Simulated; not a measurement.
## The (111) face of rock-salt CoO (slab Co5O6): surface electronic structure

How far below the vacuum do the levels of the (111) face of rock-salt CoO (slab Co5O6) lie, and where along the normal do they sit?

Program: an electronic-structure code. Level of theory: DFT, PBE+U, plane-wave PAW, default files, scalar-relativistic. Results are calculated unless marked as measured.

Most raw output is cut from this account.

In doubt: warnings of the run leave room for a lower electronic state, so energies may not be the lowest and differences between runs may mislead.

## Step 1: Set-up

The cell holds 11 atoms: 6 O and 5 Co. Cell: a = 3.014 Å, b = 3.014 Å, c = 25.306 Å, α = 90.0°, β = 90.0°, γ = 60.0°. It derives from CoO. How the cell was made: not stoichiometric; both faces alike. Regions: L1, 1 atom (1 O); L2, 1 atom (1 Co); L3, 1 atom (1 O); mid, 3 atoms (2 O and 1 Co); rest, 5 atoms (3 Co and 2 O). Vacuum lies along c.

As a file:

```cif
data_structure
_symmetry_space_group_name_H-M 'P 1'
_symmetry_Int_Tables_number 1
_cell_length_a 3.0144
_cell_length_b 3.0144
_cell_length_c 25.3062
_cell_angle_alpha 90.000
_cell_angle_beta 90.000
_cell_angle_gamma 60.000
_cell_volume 199.14
loop_
_atom_site_label
_atom_site_type_symbol
_atom_site_fract_x
_atom_site_fract_y
_atom_site_fract_z
_atom_site_occupancy
O1 O 0.66667 0.66667 0.73162 1
Co2 Co 0.33333 0.33333 0.70152 1
O3 O 0.00000 0.00000 0.64528 1
Co4 Co 0.66667 0.66667 0.59957 1
O5 O 0.33333 0.33333 0.54863 1
Co6 Co 0.00000 0.00000 0.50000 1
O7 O 0.66667 0.66667 0.45137 1
Co8 Co 0.33333 0.33333 0.40043 1
O9 O 0.00000 0.00000 0.35472 1
Co10 Co 0.66667 0.66667 0.29848 1
O11 O 0.33333 0.33333 0.26838 1
```

## Step 2: Layer-resolved bands, DOS and potential

This is the main run. States are solved along the surface zone's path and weighed by where they lie along the normal, since photoemission sees the top layers.

input.yaml reads:

```yaml
crystal:
  lattice:
    - [3.0143962082, 0.0, 0.0]
    - [1.5071981041, 2.6105436934, 0.0]
    - [0.0, 0.0, 25.3062209878]
  atoms:
    - { symbol: O, position: [0.6666666667, 0.6666666667, 0.731616506] }
    - { symbol: Co, position: [0.3333333333, 0.3333333333, 0.7015175271], spin: 2.0 }
    - { symbol: O, position: [0.0, 0.0, 0.6452839902] }
    - { symbol: Co, position: [0.6666666667, 0.6666666667, 0.5995731805], spin: 2.0 }
    - { symbol: O, position: [0.3333333333, 0.3333333333, 0.548629232] }
    - { symbol: Co, position: [0.0, 1.0, 0.5], spin: 2.0 }
    - { symbol: O, position: [0.6666666667, 0.6666666667, 0.451370768] }
    - { symbol: Co, position: [0.3333333333, 0.3333333333, 0.4004268195], spin: 2.0 }
    - { symbol: O, position: [0.0, 0.0, 0.3547160098] }
    - { symbol: Co, position: [0.6666666667, 0.6666666667, 0.2984824729], spin: 2.0 }
    - { symbol: O, position: [0.3333333333, 0.3333333333, 0.268383494] }
magnetization:
  spin_polarized: true
kpoints:
  mp_grid: { grid: [18, 18, 1] }
scf:
  occupations: { method: fermi_dirac, width: 0.05 }
  n_extra_bands: 10
hamiltonian:
  xc: pbe
  pseudopotentials: { kind: paw }
  hubbard:
    projectors: ortho-atomic
    sites: [{ species: Co, l: d, u_eff: 3.3 }]
output:
  forces: true
  write_potential: true
  volumetric_format: []
  dos:
    projected: true
    de: 0.05
    e_range: [-30, 12]
    method: { smearing: { sigma: 0.15, scheme: gaussian } }
  eigenstates:
    kpoints:
      - [-0.33333333, 0.33333333, 0.0]
      - [-0.375, 0.3125, 0.0]
      - [-0.41666667, 0.29166667, 0.0]
      - [-0.45833333, 0.27083333, 0.0]
      - [0.5, 0.25, 0.0]
      - [0.45833333, 0.22916667, 0.0]
      # [... 30 more points ...]
      - [-0.375, 0.25, 0.0]
      - [-0.35416667, 0.29166667, 0.0]
    e_range: [-8.0, 4.0]
    unfold:
      supercell_matrix: [[1, 0, 0], [0, 1, 0], [0, 0, 1]]
      layers:
        axis: 3
        edges: [0.11032, 0.377571, 0.390811, 0.609189, 0.622428, 0.88968]
```

Launch:

```bash
dft run input.yaml --threads 8 --pin off --max-ram 20480MiB --backend cpu --events-out ev --progress --plain --runs-dir out
```

Wall time 9.5 min (8 threads of Arm Neoverse V2, shared host); peak memory 12 GiB; 74 min of CPU time.

Numbers from this step:

| Item | Value |
| --- | --- |
| free energy | -29021.5868 eV |
| energy at zero smearing | -29021.5719 eV |
| smearing term TS | 0.02980 eV |
| Fermi energy | 3.107 eV |
| magnetization | 13.00 μB |
| absolute magnetization | 13.60 μB |
| symmetry operations | 4 |
| zero of energy | Fermi level |
| share of occupied states in no projected shell | 0.0072 of the occupied states in the window |
| DOS at the Fermi level | 3.540 states/eV/cell |
| work function, upper face | 7.385 eV |
| work function, lower face | 7.385 eV |

A(k,E), total, spin up over k along the path and E. Zero: Fermi level.

Values in eV⁻¹, 12 rows by 16 columns, each cell a mean:
```
0.0 0.0 0.0 0.0 0.1 0.8 0.3 0.4 0.7 0.0 0.0 0.0 0.0 0.0 0.0 0.0
0.1 0.1 0.1 0.1 0.1 0.3 1.0 0.8 0.1 0.1 0.1 0.1 0.1 0.1 0.1 0.1
0.1 0.1 0.1 0.2 0.3 1.6 3.4 2.7 1.0 0.3 0.2 0.2 0.2 0.1 0.1 0.1
2.0 2.1 2.4 2.7 3.6 2.9 1.6 2.0 3.4 2.6 2.5 3.0 3.1 2.7 2.1 2.0
4.1 3.6 4.0 4.8 4.6 4.7 4.1 4.6 4.5 5.3 4.3 3.4 3.4 4.1 4.0 4.0
3.9 4.7 4.2 4.3 4.2 3.8 4.0 3.8 4.2 4.5 4.1 3.5 3.2 2.9 3.0 3.6
6.5 6.6 7.1 6.2 4.8 4.1 3.8 3.9 4.0 4.7 6.1 6.4 6.1 6.5 7.3 6.8
7.4 6.3 5.6 5.8 7.1 9.1 9.8 9.6 8.5 7.3 6.8 7.8 8.5 7.4 6.7 7.5
6.2 6.8 6.1 4.9 4.3 2.8 2.5 2.5 3.3 4.1 5.2 6.2 6.4 6.6 7.0 6.2
5.1 5.5 6.6 7.8 7.5 7.1 6.6 6.7 7.2 7.4 6.7 5.3 4.9 5.4 5.1 4.9
8.2 7.8 7.3 6.6 6.5 6.8 6.9 6.9 6.8 6.8 7.0 6.7 7.0 7.0 7.5 8.1
1.5 1.6 1.6 1.9 2.1 2.1 2.0 2.0 2.1 2.1 2.0 2.3 2.1 2.2 2.1 1.8
```
Columns: k along the path (Å⁻¹) from 0 to 3.29; rows upwards: E (eV) from -7.7 to 3.49.

A(k,E), total, spin dn over k along the path and E. Zero: Fermi level.

Ten even steps from '0' (0.1 eV⁻¹) to '9' (14.0 eV⁻¹), each cell a mean:
```
443223443343334433333222222344
344555555433333345654333334443
666666555554445555566777776666
444333333333443333333334444444
000000000000000000000000000000
000000000000000000000000000000
000000000000000000000000000000
000000000000000000000000000000
433322210000000001123444433333
778877655432223456655555567777
111123456789999765443322222111
222222222335664333221110112222
000000012354444432112222210000
112233344443334444444444432211
554344555545555454566555555555
011333234322112333111123343100
344322332110000112221110113443
543233211111111111232222222345
333332211000000001222222222233
000000000111001100001111111100
000000000000000000000111110000
000000000000000000000000000000
```
Columns: k along the path (Å⁻¹) from 0 to 3.29; rows upwards: E (eV) from -7.7 to 3.49.

A(k,E), top over k along the path and E. Zero: Fermi level.

Ten even steps from '_' (0.08 eV⁻¹) to '@' (5.95 eV⁻¹), each cell a mean:
```
__________..::::::--::::::::::--::::..............__________
..::::::----------::..........::::------::..........::::::..
----------::::::::::::::::::::::::::------------------------
------::::....________........________....::::::::::::------
________________________..__________________________________
________________..::==========--::::..______________________
..........::::::::::..________::::....::::::::::::::........
..::::----::::--::..____________..--::::::::....::::::::....
****++======--::::::::::..::::----------====++++++++++++****
----==++++====++==------====----==++**++================----
::--::::::--====++**############++======--::::::::::....::::
++++====++++++======--==++==--------------::::::::--==++++++
....::----::::::::--====--====--::::::--==++++++++++==......
::--++++++====++**##############**++++++********++======--::
@@%%++----==++++**************************++++********##%%@@
----========----==--::......::------::::::--======++++==----
----========++==::..............::--======--::::::..::==----
********++**++====--------------====++++============++++****
**++++++++==========++++++++++======================++++++**
::::::::::::........::::::::::::......::------::::::::::::::
____________________________________..................______
____________________________________________________________
```
Columns: k along the path (Å⁻¹) from 0 to 3.29; rows upwards: E (eV) from -7.7 to 3.49.

A(k,E), middle over k along the path and E. Zero: Fermi level.

Ten even steps from '0' (0.2 eV⁻¹) to '9' (8.4 eV⁻¹), each cell a mean:
```
543223432223222321122222223345
333433233233333323443322223333
444455444445554445445555555444
222223344444444443332222222222
000000000000000000000000000000
000000000000000000000000000000
000000000000000000000011100000
000000011123332111111111111000
432222333222222222233333333334
789998776654445665555556667987
544445667777776677654433444345
443234444446765444553333334554
444443344566666665445554555444
344566667777777766667789864433
776556766777777776777765666777
445554344432112344333455666544
345544454444444444444433322333
332334544455555444444322233333
987888875433333346765555556789
456543233444444543345555555554
322233321111111112233222222233
000000001111111110000111111000
```
Columns: k along the path (Å⁻¹) from 0 to 3.29; rows upwards: E (eV) from -7.7 to 3.49.

Peaks of A(k,E) at the labelled points: for each region the eleven nearest the zero at most, each over 6 % of that point's highest, and the highest may be left out; weight and spread sum the levels within three half widths or 0.3 eV, so near peaks share levels. Peaks of the spectral function, the first 40 of 99 rows:

| point | weight on | E (eV) | A (1/eV) | weight near the peak | rms spread of levels (eV) |
| --- | --- | --- | --- | --- | --- |
| K | total | -2.46 | 14.7 | 7 | 0.16 |
| K | total | -2.22 | 12.39 | 8 | 0.193 |
| K | total | -2 | 12.7 | 6 | 0.129 |
| K | total | -1.64 | 7.817 | 4 | 0.158 |
| K | total | -1.5 | 9.686 | 4 | 0.144 |
| K | total | -1.12 | 17.42 | 7 | 0.137 |
| K | total | -0.86 | 12.62 | 9 | 0.187 |
| K | total | -0.68 | 17.97 | 6 | 0.087 |
| K | total | 0 | 7.865 | 2 | 0.024 |
| K | total | 1.86 | 11.86 | 6 | 0.103 |
| K | total | 2.06 | 15.11 | 7 | 0.126 |
| K | top | -3.78 | 9.282 | 4.172 | 0.103 |
| K | top | -2.46 | 5.047 | 1.896 | 0.132 |
| K | top | -2.22 | 3.619 | 2.594 | 0.192 |
| K | top | -2 | 3.456 | 1.645 | 0.124 |
| K | top | -1.12 | 4.326 | 1.44 | 0.115 |
| K | top | -0.68 | 8.024 | 2.177 | 0.058 |
| K | top | 0 | 3.295 | 0.856 | 0.024 |
| K | top | 1.84 | 4.089 | 1.781 | 0.107 |
| K | top | 2.04 | 3.861 | 1.818 | 0.112 |
| K | top | 2.52 | 3.792 | 1.051 | 0.04 |
| K | top | 3.3 | 1.097 | 0.351 | 0.054 |
| K | middle | -2.22 | 4.506 | 2.423 | 0.186 |
| K | middle | -2 | 5.117 | 2.352 | 0.133 |
| K | middle | -1.64 | 6.21 | 3.179 | 0.14 |
| K | middle | -1.5 | 7.399 | 3.166 | 0.133 |
| K | middle | -1.14 | 7.61 | 3.654 | 0.149 |
| K | middle | -0.88 | 6.669 | 3.257 | 0.141 |
| K | middle | 0 | 0.964 | 0.209 | 0.024 |
| K | middle | 1.92 | 4.713 | 2.88 | 0.12 |
| K | middle | 2.06 | 6.275 | 2.88 | 0.12 |
| K | middle | 2.16 | 5.201 | 2.646 | 0.105 |
| K | middle | 2.6 | 6.506 | 1.742 | 0.038 |
| Γ | total | -2.08 | 27.78 | 13 | 0.135 |
| Γ | total | -1.86 | 17.66 | 12 | 0.147 |
| Γ | total | -1.66 | 9.214 | 6 | 0.175 |
| Γ | total | -1.44 | 12.53 | 6 | 0.141 |
| Γ | total | -1.34 | 12.8 | 5 | 0.095 |
| Γ | total | -0.76 | 8.879 | 2 | 0.007 |
| Γ | total | -0.24 | 7.898 | 2 | 0.023 |

The DOS has structure finer than the step of the table below, so its rows give means over 1 eV, whole bins alone (the curve runs from -21.1 to 3.27 eV). Peaks (eV: height): total -17.5: 14.3, -5.7: 13.8, -3.8: 16.4, -1.4: 13.4; Co 3d -5.6: 7.06, -3.4: 9.01, -1.5: 8.54, 2.0: 10.1; O 2p -5.7: 6.29, -3.8: 7.45, -2.5: 5.82, -1.1: 5.07; Co 4s -18.3: 0.781, -6.5: 0.506, -2.6: 0.318, 2.5: 0.175; Co 4p* -5.7: 0.164, -5.2: 0.109, -3.8: 0.127, -2.5: 0.112.

* holds the states left over by the projection beside any projected weight of its own. The DOS by E, zero at the Fermi level; means over each step; values in states/eV/cell:

| E (eV) | total | Co 3d | O 2p | Co 4s | Co 4p* | O 2s |
| --- | --- | --- | --- | --- | --- | --- |
| -20 | 0.00120 | 0 | 0 | 4.4e-4 | 6.0e-7 | 7.6e-4 |
| -19 | 1.33 | 0.00917 | 0.00653 | 0.345 | 0.00239 | 0.961 |
| -18 | 8.97 | 0.345 | 0.0421 | 0.555 | 0.0175 | 7.99 |
| -17 | 1.70 | 0.0917 | 0.00994 | 0.0354 | 0.00378 | 1.55 |
| -16 | 0 | 0 | 0 | 0 | 0 | 0 |
| -15 | 0 | 0 | 0 | 0 | 0 | 0 |
| -14 | 0 | 0 | 0 | 0 | 0 | 0 |
| -13 | 0 | 0 | 0 | 0 | 0 | 0 |
| -12 | 0 | 0 | 0 | 0 | 0 | 0 |
| -11 | 0 | 0 | 0 | 0 | 0 | 0 |
| -10 | 0 | 0 | 0 | 0 | 0 | 0 |
| -9 | 0 | 0 | 0 | 0 | 0 | 0 |
| -8 | 0.204 | 0.0743 | 0.0984 | 0.0289 | 7.7e-4 | 0.00194 |
| -7 | 3.45 | 1.39 | 1.67 | 0.340 | 0.0224 | 0.0258 |
| -6 | 11.8 | 6.00 | 5.21 | 0.423 | 0.121 | 0.0810 |
| -5 | 8.49 | 4.59 | 3.56 | 0.176 | 0.0949 | 0.0783 |
| -4 | 12.7 | 6.97 | 5.32 | 0.134 | 0.106 | 0.120 |
| -3 | 10.8 | 5.82 | 4.51 | 0.224 | 0.0963 | 0.115 |
| -2 | 9.71 | 5.38 | 4.01 | 0.120 | 0.0941 | 0.107 |
| -1 | 9.92 | 5.15 | 4.53 | 0.0769 | 0.0886 | 0.0636 |
| 0 | 3.50 | 1.07 | 2.34 | 0.0154 | 0.0465 | 0.0229 |
| 1 | 0.495 | 0.170 | 0.317 | 9.7e-4 | 0.00498 | 0.00101 |
| 2 | 7.63 | 6.89 | 0.479 | 0.0857 | 0.0667 | 0.110 |

Simulated valence spectra by photon energy, shown to 13 eV, since a deeper line would dwarf them at some energies; the 100 % can be that line's tail at the edge; this run's widths, added to any smearing of the DOS itself: Gaussian 0.6 eV, Lorentzian 0.1 eV plus 0.05 an eV of depth. Intensity against binding energy, zero at the Fermi level; values in % of the maximum within 13 eV:

| binding energy (eV) | 21.2 eV | 40.8 eV | 900 eV | 1486.7 eV | 9251.7 eV |
| --- | --- | --- | --- | --- | --- |
| -1 | 1.79 | 1.80 | 1.58 | 1.64 | 2.00 |
| 0 | 25.7 | 26.3 | 13.0 | 12.9 | 10.9 |
| 1 | 82.5 | 84.9 | 70.1 | 69.6 | 49.8 |
| 2 | 70.5 | 67.2 | 71.9 | 72.5 | 61.9 |
| 3 | 78.0 | 74.4 | 77.8 | 78.8 | 80.0 |
| 4 | 93.8 | 93.7 | 90.5 | 90.8 | 75.1 |
| 5 | 67.5 | 69.2 | 64.3 | 65.0 | 67.6 |
| 6 | 76.9 | 69.2 | 71.9 | 73.7 | 99.7 |
| 7 | 28.2 | 21.1 | 24.6 | 26.7 | 63.2 |
| 8 | 5.24 | 4.07 | 4.98 | 5.56 | 14.0 |
| 9 | 1.75 | 1.59 | 2.02 | 2.37 | 5.84 |
| 10 | 0.986 | 0.991 | 1.46 | 1.84 | 5.28 |
| 11 | 0.652 | 0.740 | 1.32 | 1.80 | 5.94 |
| 12 | - | 0.635 | 1.42 | 2.07 | 7.53 |

Maxima picked by a test of local sharpness, so broad peaks and shoulders can be missing; peaks within 0.45 eV of a curve's cut are left out. Valence peaks, by row:

| photon energy (eV) | binding energy (eV) | height (% of the maximum within 13 eV) | main shell | its share (%) |
| --- | --- | --- | --- | --- |
| 21.2 | 5.7 | 81.82 | O 2p | 85.57 |
| 21.2 | 3.75 | 100 | O 2p | 84.41 |
| 21.2 | 2.55 | 77.69 | O 2p | 86.37 |
| 21.2 | 1.2 | 84.19 | O 2p | 84.06 |
| 40.8 | 17.65 | 19.86 | O 2s | 91.19 |
| 40.8 | 5.6 | 79.71 | O 2p | 67.83 |
| 40.8 | 3.75 | 100 | O 2p | 67.15 |
| 40.8 | 2.5 | 74.95 | O 2p | 70.98 |
| 40.8 | 1.1 | 85.76 | O 2p | 69.73 |
| 900 | 17.8 | 91.92 | O 2s | 95.43 |
| 900 | 5.75 | 75.48 | Co 3d | 87.21 |
| 900 | 3.65 | 100 | Co 3d | 89.52 |
| 900 | 1.45 | 92.39 | Co 3d | 91.2 |
| 1487 | 17.8 | 151.3 | O 2s | 95.95 |
| 1487 | 5.8 | 76.92 | Co 3d | 83.29 |
| 1487 | 3.65 | 100 | Co 3d | 87.34 |
| 1487 | 1.45 | 92.19 | Co 3d | 89.45 |
| 9252 | 17.85 | 641.5 | O 2s | 91.76 |
| 9252 | 5.95 | 100 | Co 4s | 60.62 |
| 9252 | 3.55 | 79.37 | Co 3d | 43.27 |
| 9252 | 2.7 | 82.11 | Co 4s | 45.26 |
| 9252 | 1.5 | 66.39 | Co 3d | 49.23 |

The planar mean, electrostatic potential oscillates, so the rows of the table below give means over windows of 2.53 Å about each position, cut where the curve ends. Its maxima inside the range that stand out by 2 % of the span (Å: eV): 8.4: -1.91, 11.0: -4.00, 11.8: -4.80, 13.5: -4.80, 14.3: -4.00, 16.9: -1.91. Its minima: 7.3: -14.1, 10.1: -13.5, 11.4: -5.63, 12.7: -13.6, 13.9: -5.63, 15.2: -13.5, 18.0: -14.1.

From the Fermi level. The planar mean, electrostatic potential by z; means over each step:

z (Å), planar mean, electrostatic potential (eV) and a bar from the least value:
```
     1.26        7.4 ##############################
     3.79        7.4 ##############################
     6.33       -1.6 ############
     8.86       -7.1 #
    11.39       -7.7 
    13.92       -7.7 
    16.45       -7.1 #
    18.98       -1.7 ############
    21.51        7.4 ##############################
    24.04        7.4 ##############################
```

The intensity has structure finer than the step of the table below, so its rows give means over 1 eV, whole bins alone (the curve runs from -21.1 to 1.38 eV). Peaks (eV: height): O K -5.8: 84.7, -3.7: 99.9; O K, E along x -5.8: 93.2, -3.8: 105, -1.3: 84.3; O K, E along y -5.7: 90.6, -3.7: 110; O K, E along z -5.8: 70.2, -2.5: 99.4, -0.8: 109; Co L-alpha -3.6: 100.0, -1.5: 91.4.

Shapes are the site's partial DOS without matrix elements, which overweights lines from ligand s bands. The intensity by emission energy less the core level's binding energy, zero at the Fermi level; means over each step; values in % of the unpolarised maximum:

| emission energy less the core level's binding energy (eV) | O K | O K, E along x | O K, E along y | O K, E along z | Co L-alpha |
| --- | --- | --- | --- | --- | --- |
| -20 | 0.175 | 0.154 | 0.154 | 0.217 | 0.524 |
| -19 | 0.325 | 0.246 | 0.246 | 0.482 | 1.20 |
| -18 | 0.572 | 0.374 | 0.374 | 0.967 | 2.61 |
| -17 | 0.429 | 0.294 | 0.294 | 0.698 | 1.91 |
| -16 | 0.287 | 0.260 | 0.260 | 0.342 | 0.854 |
| -15 | 0.301 | 0.296 | 0.296 | 0.312 | 0.657 |
| -14 | 0.357 | 0.360 | 0.360 | 0.352 | 0.677 |
| -13 | 0.447 | 0.456 | 0.455 | 0.431 | 0.790 |
| -12 | 0.587 | 0.602 | 0.601 | 0.559 | 0.994 |
| -11 | 0.818 | 0.841 | 0.839 | 0.773 | 1.34 |
| -10 | 1.25 | 1.28 | 1.28 | 1.17 | 1.96 |
| -9 | 2.27 | 2.32 | 2.33 | 2.15 | 3.34 |
| -8 | 7.34 | 7.26 | 7.43 | 7.33 | 8.29 |
| -7 | 34.0 | 34.6 | 34.2 | 33.1 | 29.2 |
| -6 | 77.0 | 83.6 | 81.6 | 65.9 | 66.6 |
| -5 | 69.4 | 75.0 | 74.5 | 58.7 | 72.1 |
| -4 | 89.5 | 94.9 | 97.6 | 75.9 | 91.9 |
| -3 | 83.1 | 74.7 | 80.9 | 93.6 | 84.5 |
| -2 | 74.4 | 71.1 | 70.1 | 82.2 | 80.0 |
| -1 | 77.2 | 70.4 | 64.5 | 96.5 | 68.0 |
| 0 | 28.9 | 21.5 | 20.9 | 42.8 | 18.4 |

Sums over each group's atoms; left-over states aren't shared out by site. Site centres, by row:

| group | element | shell | occupied states | centre of occupied part (eV) | centre up to the window's top (eV) |
| --- | --- | --- | --- | --- | --- |
| layer 1 | O | 2s | 1.85 | -16.79 | -16.5 |
| layer 1 | O | 2p | 4.854 | -3.228 | -2.595 |
| layer 2 | Co | 4s | 0.4768 | -10.42 | -9.855 |
| layer 2 | Co | 3d | 7.266 | -3.715 | -2.202 |
| layer 3 | O | 2s | 1.857 | -17.23 | -16.82 |
| layer 3 | O | 2p | 5.115 | -3.759 | -3.398 |
| middle | O | 2s | 3.698 | -17.36 | -16.79 |
| middle | O | 2p | 10.36 | -3.876 | -3.641 |
| middle | Co | 4s | 0.5065 | -9.755 | -8.327 |
| middle | Co | 3d | 7.298 | -3.891 | -2.412 |
| other layers | Co | 4s | 1.486 | -9.937 | -9.011 |
| other layers | Co | 3d | 21.86 | -3.788 | -2.285 |
| other layers | O | 2s | 3.708 | -17.01 | -16.66 |
| other layers | O | 2p | 9.969 | -3.501 | -2.991 |

(Continued in part 2 of 2.)

[Logs are printed without paths, hosts, clocks, repeated set-up lines and the standing remarks that a program may print on its own settings, such as how far it seeks lower states.]

[Hosts, paths, dates, database ids (printed as entryN), source tags and the programs' standing remarks are cut or masked in the printed files.]

[Maps of the electrostatic potential energy from the program leave out the sawtooth potential of an applied field or a dipole correction, so their vacuum need not be flat; work functions include it.]
